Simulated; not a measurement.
## TiI3: parallel and opposed starts

Does TiI3 prefer parallel or opposed moments?

Main program and level: unnamed code; PBEsol with U = 3 eV on Ti d; plane-wave spin-polarised DFT, collinear, default PAW files, self-consistent single point.

In doubt: warnings of the run leave room for a lower electronic state (step 2), so energies may not be the lowest and differences between runs may mislead.

### 1. The starting structure

It takes space group C2/c (No. 15, monoclinic). Conventional cell: a = 12.834 Å, b = 7.397 Å, c = 6.516 Å, α = 90.00°, β = 90.13°, γ = 90.00°. Nearest to Ti lie 6 I at 2.79 to 2.80 Å. Nearest to I lie 2 Ti at 2.79 to 2.80 Å. Nearest to I lie 2 Ti at 2.80 Å. Farther neighbours and most contacts between anions are not listed.

### 2. Start 1: ferro ++

A self-consistent run from these starting moments shows which magnetic state they lead to.

All moments start parallel, the simplest order.

input.yaml reads:

```yaml
crystal:
  lattice:
    - [6.4171063658, -3.6983141586, 0.0]
    - [6.4171063658, 3.6983141586, 0.0]
    - [-0.0153299083, 0.0, 6.5155208428]
  atoms:
    - { symbol: Ti, position: [0.0, 0.0, 0.5], spin: 1.0 }
    - { symbol: Ti, position: [0.0, 0.0, 0.0], spin: 1.0 }
    - { symbol: I, position: [0.99956565, 0.30696468, 0.74926406] }
    - { symbol: I, position: [0.69226914, 0.30773086, 0.25] }
    - { symbol: I, position: [0.30696468, 0.99956565, 0.24926406] }
    - { symbol: I, position: [0.69303532, 0.00043435, 0.75073594] }
    - { symbol: I, position: [0.30773086, 0.69226914, 0.75] }
    - { symbol: I, position: [0.00043435, 0.69303532, 0.25073594] }
magnetization:
  spin_polarized: true
kpoints:
  mp_grid: { grid: [6, 6, 6] }
hamiltonian:
  xc: pbesol
  hubbard:
    sites: [{ species: Ti, l: d, u_eff: 3.0 }]
    projectors: ortho-atomic
scf:
  occupations: { method: fermi_dirac, width: 0.02 }
checkpoint:
  write: ground.run
  compress: false
  write_wavefunctions: false
  write_every: 100000
```

On the command line:

```
$ dft run input.yaml --threads 4 --pin off --max-ram 8192MiB --backend cpu --events-out ev --progress --plain --runs-dir out
```

Numbers of over 12 decimals in the logs are rounded to 6 here.

The log of the run:

```text
Engine: dft, aarch64-unknown-linux-gnu
Pseudopotentials: kind: paw
Pseudopotential: Ti, paw, valence charge 12, recommended cutoff 420 eV (normal), Ti.paw
Pseudopotential: I, paw, valence charge 17, recommended cutoff 420 eV (normal), I.paw
Functional definition: PBEsol
  exchange = pbesol_x
  correlation = pbesol_c
Crystal: 8 atoms, lattice volume = 309.259 Å³
Basis set: ecut = 420 eV, 6041 PW (Γ)
Bands: 77, of which v1, the nominal top of the filled ones, is band 63 counted from 1 (62 counted from 0)
Symmetry: 4 space group operations
Space group: C2/c (ITA 15), of the structure as read, at distance tolerance 6.8e-5 Å
Magnetic group: BNS 15.85 (UNI 92), of the structure as read, at distance tolerance 6.8e-5 Å
k-points: 68 of 216
Non-local potential: Ti, projectors of the file, l = 0: 3, l = 1: 2, l = 2: 3, l = 3: 1
Non-local potential: I, projectors of the file, l = 0: 2, l = 1: 2, l = 2: 2, l = 3: 2
PAW form: soft (Blöchl's): semilocal exchange-correlation on the pseudo side does not see the compensation charge
PAW frozen core: Ti, regenerated for the run's functional, and the local potential with it (the file was generated under x = pbe(κ = 0.804, μ = 0.219515), c = pbe(β = 0.066725))
PAW frozen core: I, regenerated for the run's functional, and the local potential with it (the file was generated under x = pbe(κ = 0.804, μ = 0.219515), c = pbe(β = 0.066725))
PAW one-centre angular grid: Ti, 590 points (default); XC on 64 Gauss nodes
PAW one-centre angular grid: I, 590 points (default); XC on 64 Gauss nodes
Initial density: superposition of atomic densities (chi_scale 0.1, normalization cell, long waves kept (reshape's long-wave potential 0.05 eV rms))
Starting moments: Σ|m| = 2 μB on 2 of 8 sites
Initial wavefunctions: pseudopotential atomic-orbital guess
Functional: x = pbesol(κ = 0.804, μ = 0.123457), c = pbesol(β = 0.046)
SCF iter   1: F=—  HF=-49550.012357 eV  |F-HF|=—  |Δ(HF+E_count)|=         —  Δρ=8.28e-2 (↑8.28e-2 ↓4.23e-2)  dr2=1.41e2  dr2_m=1.40e0  M=3.284 μB ∫|m|=4.816 μB  β_m=1.00  ethr=3.10e-3  ⟨swp⟩=8.5  Hψ=48859  notcnv=0  defer=40
preconditioner: auto → Kerker (q_TF=auto, 2.349 Å⁻¹)  [metal: Δε(μ)=0.001 eV  Ē_g=7.160 eV  σ=0.020 eV  W_gap=0.02  n_scr=70 (ndim 8)  ℏωp=14.9 eV  f_vac=0.131  D(μ)=15.13/eV (n_scr^D=138)]
spin=Collinear: Kerker preconditioning applied to the charge; magnetization (m = ρ↑ − ρ↓) channel mixes plain (no charge-response kernel on spin).
SCF iter   2: F=—  HF=-49543.891507 eV  |F-HF|=—  |Δ(HF+E_count)|=    6.12e0  Δρ=3.60e-2 (↑3.60e-2 ↓1.09e-2)  dr2=5.93e0  dr2_m=8.29e-1  M=2.000 μB ∫|m|=2.950 μB  β_m=0.30  ethr=3.10e-3  ⟨swp⟩=4.4  Hψ=24563  notcnv=0  defer=717
SCF iter   3: F=—  HF=-49543.105007 eV  |F-HF|=—  |Δ(HF+E_count)|=   7.87e-1  Δρ=2.13e-2 (↑2.13e-2 ↓8.22e-3)  dr2=3.33e0  dr2_m=3.17e-1  M=2.000 μB ∫|m|=3.121 μB  β_m=0.30  ethr=3.10e-3  ⟨swp⟩=3.1  Hψ=15619  notcnv=0  defer=720
SCF iter   4: F=—  HF=-49542.740510 eV  |F-HF|=—  |Δ(HF+E_count)|=   3.64e-1  Δρ=1.37e-2 (↑1.20e-2 ↓1.37e-2)  dr2=4.14e0  dr2_m=1.03e-2  M=2.000 μB ∫|m|=3.871 μB  β_m=1.00  ethr=2.64e-3  ⟨swp⟩=3.8  Hψ=21240  notcnv=0  defer=722
SCF iter   5: F=—  HF=-49542.303492 eV  |F-HF|=—  |Δ(HF+E_count)|=   4.37e-1  Δρ=5.32e-3 (↑5.32e-3 ↓3.91e-3)  dr2=1.62e-1  dr2_m=4.06e-2  M=2.000 μB ∫|m|=3.303 μB  β_m=0.30  ethr=2.64e-3  ⟨swp⟩=3.5  Hψ=14234  notcnv=0  defer=855
SCF iter   6: F=—  HF=-49542.410149 eV  |F-HF|=—  |Δ(HF+E_count)|=   1.07e-1  Δρ=1.08e-2 (↑1.08e-2 ↓1.84e-3)  dr2=6.22e-1  dr2_m=7.69e-2  M=2.000 μB ∫|m|=3.020 μB  β_m=0.30  ethr=1.29e-4  ⟨swp⟩=4.0  Hψ=21390  notcnv=0  defer=861
SCF iter   7: F=—  HF=-49542.414579 eV  |F-HF|=—  |Δ(HF+E_count)|=   4.43e-3  Δρ=4.05e-3 (↑4.05e-3 ↓3.76e-3)  dr2=5.54e-2  dr2_m=3.07e-2  M=2.000 μB ∫|m|=3.181 μB  β_m=0.30  ethr=1.29e-4  ⟨swp⟩=4.4  Hψ=21623  notcnv=0  defer=870
SCF iter   8: F=—  HF=-49542.505340 eV  |F-HF|=—  |Δ(HF+E_count)|=   9.08e-2  Δρ=4.16e-3 (↑4.16e-3 ↓2.39e-3)  dr2=1.45e-2  dr2_m=2.68e-2  M=2.000 μB ∫|m|=3.100 μB  β_m=0.30  ethr=4.40e-5  ⟨swp⟩=3.2  Hψ=16431  notcnv=0  defer=870
Mixer restart at iter 8: flushing history
spin-set hold released at iteration 8 (site moments contracting): the magnetisation degrees of freedom join the quasi-Newton model from the next iteration; the mixer history was flushed
SCF iter   9: F=—  HF=-49542.577441 eV  |F-HF|=—  |Δ(HF+E_count)|=   7.21e-2  Δρ=3.83e-3 (↑3.83e-3 ↓1.80e-3)  dr2=1.49e-2  dr2_m=1.90e-2  M=2.000 μB ∫|m|=3.076 μB  β_m=0.56  ethr=1.15e-5  ⟨swp⟩=2.5  Hψ=14579  notcnv=0  defer=870
[...]
SCF 1 converged in 25 iterations: F = -49543.222630 eV  dr2 = 1.55e-8
  greatest PAW one-centre occupation: 0.999 electrons in one spin orbital (limit 2), on the I atom at site 6 (counted from 0), in its partial waves of l = 2
Symmetry: 2 space group operations
k-points: 112 of 216
Initial density: read from a saved state, or passed on in memory by an earlier SCF of this step, an earlier step, the calling program or the single point that the run made first
Starting moments: Σ|m| = 2 μB on 2 of 8 sites; this step starts from the density that it was given
Initial wavefunctions: those read from a saved state, or passed on in memory by an earlier step or the calling program
iter 1 solved again at ethr=1.23e-11 eV; its pass at ethr=7.94e-7 eV (dr2=1.55e-8 eV) is discarded
SCF iter   1: F=—  HF=-49543.222630 eV  |F-HF|=—  |Δ(HF+E_count)|=         —  Δρ=2.09e-6 (↑2.09e-6 ↓4.80e-7)  dr2=1.54e-8  dr2_m=2.98e-9  M=2.000 μB ∫|m|=2.471 μB  ethr=1.23e-11  ⟨swp⟩=1.4  Hψ=91314  notcnv=0
preconditioner: auto → Resta (q_TF=auto, 2.349 Å⁻¹)  ε∞=4.4  [insulator: Δε(μ)=1.312 eV  Ē_g=8.100 eV  σ=0.020 eV  W_gap=1.00  n_scr=70 (ndim 8)  ℏωp=14.9 eV  f_vac=0.160  D(μ)=0.00/eV (n_scr^D=0)  ε∞_Penn≈4.4]
spin=Collinear: Resta preconditioning applied to the charge; magnetization (m = ρ↑ − ρ↓) channel mixes plain (no charge-response kernel on spin).
SCF iter   2: F=—  HF=-49543.222630 eV  |F-HF|=—  |Δ(HF+E_count)|=   4.68e-8  Δρ=2.82e-6 (↑2.82e-6 ↓1.84e-6)  dr2=1.63e-7  dr2_m=2.40e-9  M=2.000 μB ∫|m|=2.471 μB  β_m=0.30  ethr=1.23e-11  ⟨swp⟩=4.6  Hψ=43097  notcnv=0  defer=4
SCF iter   3: F=-49543.222630 eV  HF=-49543.222630 eV  |F-HF|=4.33e-9  |Δ(HF+E_count)|=   1.60e-8  Δρ=1.58e-6 (↑1.58e-6 ↓4.22e-7)  dr2=8.21e-9  dr2_m=2.17e-9  M=2.000 μB ∫|m|=2.471 μB  ethr=1.23e-11  ⟨swp⟩=1.8  Hψ=52872  notcnv=0
SCF 2 converged in 3 iterations: F = -49543.222630 eV  dr2 = 8.21e-9
iter 1 solved again at ethr=1.18e-11 eV; its pass at ethr=7.94e-7 eV (dr2=1.49e-8 eV) is discarded
SCF iter   1: F=—  HF=-49543.222630 eV  |F-HF|=—  |Δ(HF+E_count)|=         —  Δρ=2.09e-6 (↑2.09e-6 ↓4.79e-7)  dr2=1.54e-8  dr2_m=2.98e-9  M=2.000 μB ∫|m|=2.471 μB  ethr=1.18e-11  ⟨swp⟩=2.0  Hψ=120212  notcnv=0
spin=Collinear: Resta preconditioning applied to the charge; magnetization (m = ρ↑ − ρ↓) channel mixes plain (no charge-response kernel on spin).
SCF iter   2: F=—  HF=-49543.222631 eV  |F-HF|=—  |Δ(HF+E_count)|=   1.04e-6  Δρ=2.28e-5 (↑2.28e-5 ↓1.49e-5)  dr2=6.71e-6  dr2_m=1.83e-7  M=2.000 μB ∫|m|=2.470 μB  ethr=7.94e-7  ⟨swp⟩=1.0  Hψ=28288  notcnv=0
SCF iter   3: F=—  HF=-49543.222631 eV  |F-HF|=—  |Δ(HF+E_count)|=   5.59e-7  Δρ=4.73e-6 (↑3.49e-6 ↓4.73e-6)  dr2=2.32e-7  dr2_m=7.29e-9  M=2.000 μB ∫|m|=2.471 μB  ethr=6.74e-9  ⟨swp⟩=1.0  Hψ=24076  notcnv=0
SCF iter   4: F=—  HF=-49543.222632 eV  |F-HF|=—  |Δ(HF+E_count)|=   1.35e-6  Δρ=2.47e-6 (↑2.47e-6 ↓2.25e-6)  dr2=4.07e-8  dr2_m=3.61e-9  M=2.000 μB ∫|m|=2.472 μB  ethr=7.94e-11  ⟨swp⟩=1.5  Hψ=35135  notcnv=0
SCF iter   5: F=-49543.222632 eV  HF=-49543.222632 eV  |F-HF|=3.54e-9  |Δ(HF+E_count)|=   9.07e-8  Δρ=7.39e-7 (↑7.39e-7 ↓6.10e-7)  dr2=3.86e-9  dr2_m=1.50e-10  M=2.000 μB ∫|m|=2.472 μB  ethr=4.40e-11  ⟨swp⟩=2.0  Hψ=30872  notcnv=0
an SCF along what the orbitals of the run's state read of its open shells (or to have them read: on a GPU, or by another smearing), with the run's symmetry operations kept, reached no lower state that the run goes on to. This is no proof of a minimum
WARN: an SCF from antiferromagnetic starting moments (-1.00, 1.00, 0.00, 0.00, 0.00, 0.00, 0.00, 0.00 Bohr magnetons, atom by atom) was not made, by what the run has read of turns of its moments that order reads lower: the deck asks for what bars it, or types moments that do (magnetization.spin_polarized, in the input reference, names some of the keys), or the run goes by scf.lower_state_search: light, the default, which as a rule tries one only behind a close that has lost an order of both signs, or on which an open d or half-filled 4f shell of a PAW file has lost a moment that was set nearer to Hund's than to what is left; [rest of the remark cut]
SCF converged after 25 iterations
Magnetization: 2.0000 μB (64.0000 up, 62.0000 down)
Absolute magnetization: 2.4730 μB (∫|ρ↑−ρ↓|, with the PAW one-centre terms)
Spin contamination: 0.0342 ħ² per cell (⟨S²⟩ above its minimum at these occupations)
Per-site moments (μB) at R_I (Å): [(0.938166, 1.150891), (0.938166, 1.150891), (-0.023008, 1.150891), (-0.029371, 1.154574), (-0.023008, 1.150891), (-0.023008, 1.150891), (-0.029371, 1.154574), (-0.023008, 1.150891)]
Free energy (F): -49543.222630 eV
Harris-Foulkes:  -49543.222630 eV  (|F-HF|=7.20e-9)
Internal energy: -49543.222630 eV  (E = F + TS)
E sigma→0 (E₀):  -49543.222630 eV
Fermi energy:    5.625416 eV
--- Per-component energies (eV) ---
  E_band       = -2860.334821
  E_kinetic    = 1674.693966
  E_local      = -16261.687386  (includes V_loc(G=0)·N_el)
  E_nonlocal   = -512.189066
  E_hartree    = 8045.537878
  E_xc         = -953.800734
  E_vxc        = -1009.954393  (∫ρ·V_xc dr)
  E_hubbard    = 3.846309  (on-site DFT+U / exact-exchange correction)
  E_vhub       = -0.168317  (the Hubbard potential's part of the band-sum identity)
  E_paw        = -30464.325955  (= ΣΔE_a)
  E_vpaw       = -2842.101623  (= ΣTr[D̂ρ^β])
  E_aug_tail   = 0.000307  (compensation charges beyond the density's cutoff)
  E_ewald      = -11078.049572
  E_core_change = 2.751621  (= ΣΔE_core)
  E_smearing   = -0.000000  (= −TS)
  E_closure    = 0.000000  (closes the sum)
  Σ components = -49543.222630   (vs F -49543.222630, Δ=0.00e0)
Occupation matrices written to <dir>
```

The job ended after 8 min (4 threads of Arm Neoverse V2, shared host; peak memory 7 GiB).

Site moment by atom:

```csv
atom,site moment (μB)
Ti1,0.938
Ti2,0.938
I3,-0.023
I4,-0.029
I5,-0.023
I6,-0.023
I7,-0.029
I8,-0.023
```

The run ends ferromagnetic, with moments up to 0.938 μB.

### 3. Start 2: antiferro +−

Now an order with opposed moments, at the same cutoff and smearing.

The shells start from the occupation matrices of the lowest run so far, in the hope that the orders share one orbital state.

input.yaml reads:

```yaml
crystal:
  lattice:
    - [6.4171063658, -3.6983141586, 0.0]
    - [6.4171063658, 3.6983141586, 0.0]
    - [-0.0153299083, 0.0, 6.5155208428]
  atoms:
    - { symbol: Ti, position: [0.0, 0.0, 0.5], spin: 1.0 }
    - { symbol: Ti, position: [0.0, 0.0, 0.0], spin: -1.0 }
    - { symbol: I, position: [0.99956565, 0.30696468, 0.74926406] }
    - { symbol: I, position: [0.69226914, 0.30773086, 0.25] }
    - { symbol: I, position: [0.30696468, 0.99956565, 0.24926406] }
    - { symbol: I, position: [0.69303532, 0.00043435, 0.75073594] }
    - { symbol: I, position: [0.30773086, 0.69226914, 0.75] }
    - { symbol: I, position: [0.00043435, 0.69303532, 0.25073594] }
magnetization:
  spin_polarized: true
kpoints:
  mp_grid: { grid: [6, 6, 6] }
hamiltonian:
  xc: pbesol
  hubbard:
    occupation_matrices:
      a0_more:
        matrix:
          - [0.646, -0.0671, -0.2451, -0.3038, -0.0839]
          - [-0.0671, 0.2229, 0.0252, 0.0346, -0.0861]
          - [-0.2451, 0.0252, 0.4015, 0.0505, 0.0474]
          - [-0.3038, 0.0346, 0.0505, 0.3891, 0.0583]
          - [-0.0839, -0.0861, 0.0474, 0.0583, 0.2009]
      a0_less:
        matrix:
          - [0.081, -0.0009, 0.0055, 0.0091, 0.0036]
          - [-0.0009, 0.1874, -0.0023, -0.0016, -0.0822]
          - [0.0055, -0.0023, 0.1974, -0.0944, -0.0023]
          - [0.0091, -0.0016, -0.0944, 0.1473, -0.0001]
          - [0.0036, -0.0822, -0.0023, -0.0001, 0.1468]
      a1_more:
        matrix:
          - [0.646, -0.0671, 0.2451, -0.3038, 0.0839]
          - [-0.0671, 0.2229, -0.0252, 0.0346, 0.0861]
          - [0.2451, -0.0252, 0.4015, -0.0505, 0.0474]
          - [-0.3038, 0.0346, -0.0505, 0.3891, -0.0583]
          - [0.0839, 0.0861, 0.0474, -0.0583, 0.2009]
      a1_less:
        matrix:
          - [0.081, -0.0009, -0.0055, 0.0091, -0.0036]
          - [-0.0009, 0.1874, 0.0023, -0.0016, 0.0822]
          - [-0.0055, 0.0023, 0.1974, 0.0944, -0.0023]
          - [0.0091, -0.0016, 0.0944, 0.1473, 0.0001]
          - [-0.0036, 0.0822, -0.0023, 0.0001, 0.1468]
    sites:
      - { site: 0, l: d, u_eff: 3.0, starting_ns: [{ spin: up, occupation_matrix: a0_more }, { spin: down, occupation_matrix: a0_less }] }
      - { site: 1, l: d, u_eff: 3.0, starting_ns: [{ spin: up, occupation_matrix: a1_less }, { spin: down, occupation_matrix: a1_more }] }
    projectors: ortho-atomic
scf:
  occupations: { method: fermi_dirac, width: 0.02 }
  lower_state_search: "off"
checkpoint:
  write: ground.run
  compress: false
  write_wavefunctions: false
  write_every: 100000
```

The log of the run:

```text
[...]
Crystal: 8 atoms, lattice volume = 309.259 Å³
Basis set: ecut = 420 eV, 6041 PW (Γ)
Bands: 77, of which v1, the nominal top of the filled ones, is band 63 counted from 1 (62 counted from 0)
Symmetry: 2 space group operations
[...]
k-points: 112 of 216
[...]
Starting moments: Σ|m| = 2 μB on 2 of 8 sites
Starting magnetic order: altermagnet, d-wave, bulk spin-momentum locking; spin-degenerate plane through Γ normal to [1 -1 0] of the run's lattice
[...]
SCF iter   1: F=—  HF=-49550.635702 eV  |F-HF|=—  |Δ(HF+E_count)|=         —  Δρ=6.24e-2 (↑6.24e-2 ↓6.24e-2)  dr2=1.34e2  dr2_m=7.10e-1  M=0.000 μB ∫|m|=3.764 μB  β_m=1.00  ethr=3.10e-3  ⟨swp⟩=8.5  Hψ=80708  notcnv=0  defer=81
[...]
SCF iter  32: F=-49543.413809 eV  HF=-49543.413809 eV  |F-HF|=5.76e-9  |Δ(HF+E_count)|=   2.29e-6  Δρ=1.53e-6 (↑1.30e-6 ↓1.53e-6)  dr2=2.74e-8  dr2_m=1.78e-9  M=0.000 μB ∫|m|=2.297 μB  ethr=7.94e-11  ⟨swp⟩=2.0  Hψ=55309  notcnv=0
WARN: hamiltonian.hubbard: on 2 of 4 specified blocks the occupation matrix of this SCF's result fails the test of the specified filling. At site 0 ↑ (sites count from 0 in the list of atoms of the cell that this SCF solves) the least filled combination of the orbitals specified full has occupation 0.619, and the fullest combination of the orbitals specified empty has occupation 0.441; the filling counts as kept wher [...]
SCF 1 converged in 32 iterations: F = -49543.413809 eV  dr2 = 2.74e-8
[...]
SCF converged after 32 iterations
Magnetization: 0.0000 μB (63.0000 up, 63.0000 down)
Absolute magnetization: 2.2948 μB (∫|ρ↑−ρ↓|, with the PAW one-centre terms)
[...]
Per-site moments (μB) at R_I (Å): [(0.875771, 1.150891), (-0.875774, 1.150891), (-2.79818369598742e-5, 1.150891), (4.095166009589675e-7, 1.154574), (2.7682566238895246e-5, 1.150891), (2.7682566238944703e-5, 1.150891), (4.095166011432455e-7, 1.154574), (-2.79818369599452e-5, 1.150891)]
Free energy (F): -49543.413809 eV
[...]
Internal energy: -49543.413809 eV  (E = F + TS)
E sigma→0 (E₀):  -49543.413809 eV
Fermi energy:    5.779886 eV
[...]
--- Specified on-site occupations, and those of the state reported ---
  electrons in the specified blocks: 5.2406 specified, 5.2387 found
  site 0 (l=d) ↑: largest change of an orbital's occupation 0.5560; electrons 1.8604 specified, 1.8176 found; spectral distance 0.0498
  site 1 (l=d) ↓: largest change of an orbital's occupation 0.5560; electrons 1.8604 specified, 1.8176 found; spectral distance 0.0498
[...]
Occupation matrices written to <dir>
```

Run time: 3.4 min. Hardware: 4 threads; peak memory 3.9 GiB; 13 min of CPU time.

Site moment by atom:

```csv
atom,site moment (μB)
Ti1,0.876
Ti2,-0.876
I3,0.000
I4,0.000
I5,0.000
I6,0.000
I7,0.000
I8,0.000
```

The program warns that the typed orbital occupations were not kept in this run.

The run ends antiferromagnetic, with moments up to 0.876 μB, 23.9 meV an atom below the first run in free energy.

(Continued in part 2 of 2.)

[Logs and program files are shortened in this print: banners, set-up blocks, solver, clock and traceback lines can be left out without a mark of their own.]

[Logs are printed without paths, hosts, clocks, repeated set-up lines and the standing remarks that a program may print on its own settings, such as how far it seeks lower states.]

[Hosts, paths, dates, database ids (printed as entryN), source tags and the programs' standing remarks are cut or masked in the printed files.]

[Where a cell is said to come from a database of computed structures, the database is the Materials Project.]
